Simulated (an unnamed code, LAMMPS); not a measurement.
**What do other settings change for free surface of ionic liquid triethylsulfonium formate with water at 380 K (81 atoms)?**

The cell holds 81 atoms: 21 C, 3 S, 50 H and 7 O. Cell: a = 8.668 Å, b = 8.668 Å, c = 21.472 Å, α = 90.0°, β = 90.0°, γ = 90.0°. 3 triethylsulfonium, 3 formate, 1 H2O placed at random, at 0.984 g/cm³, as a film with 10 Å of vacuum; overlaps pushed apart, then 10 ps at 430 K with MMFF94 bonds, angles, torsions, charges and radii (Halgren, J. Comput. Chem. 17, 490 (1996)) in harmonic and 12-6 forms; SPC/E water (Berendsen, Grigera and Straatsma, J. Phys. Chem. 91, 6269 (1987)); charges of ions scaled by 0.8. Snapshot after 30 ps at 380 K and fixed volume. Vacuum lies along c.

Geometry: as in the input.

Reference run: Kohn-Sham DFT, PBE+D3(BJ), PAW (set soft_2), plane waves (unnamed code), cutoff 420 eV, Γ point, fermi-dirac smearing of 0.025 eV.

| Quantity | Value |
| --- | --- |
| r.m.s. force component | 1.023 eV/Å |
| gap (highest filled to lowest empty level) | 1.459 eV |
| SCF cycles | 10 |
| time | 13 s on 4 threads of Arm Neoverse V1, shared host |

Variants, in no order:
A. cutoff 350 eV
B. functional HSE06+D3(BJ)
C. norm-conserving potentials (1240 eV)
D. functional revPBE+D3(BJ)
E. functional PBEsol+D3(BJ)

Q: Order the variants from the smallest to the largest r.m.s. change of the forces.

C, A, D, E, B.

```
                                variant  Δ force, r.m.s. (meV/Å)  share of r.m.s. force (%)
C. norm-conserving potentials (1240 eV)                     11.2                       1.09
                       A. cutoff 350 eV                     24.4                       2.39
            D. functional revPBE+D3(BJ)                     64.9                       6.34
            E. functional PBEsol+D3(BJ)                      124                       12.2
             B. functional HSE06+D3(BJ)                      231                       22.6
```

[Logs are printed without paths, hosts, clocks, repeated set-up lines and the standing remarks that a program may print on its own settings, such as how far it seeks lower states.]

[Hosts, paths, dates, database ids (printed as entryN), source tags and the programs' standing remarks are cut or masked in the printed files.]

[The MMFF94 radii named for the starting cell were scaled by 0.96; in molecules described by MMFF94, hydrogen bound to N, O or S took a small fixed 12-6 site in their place.]
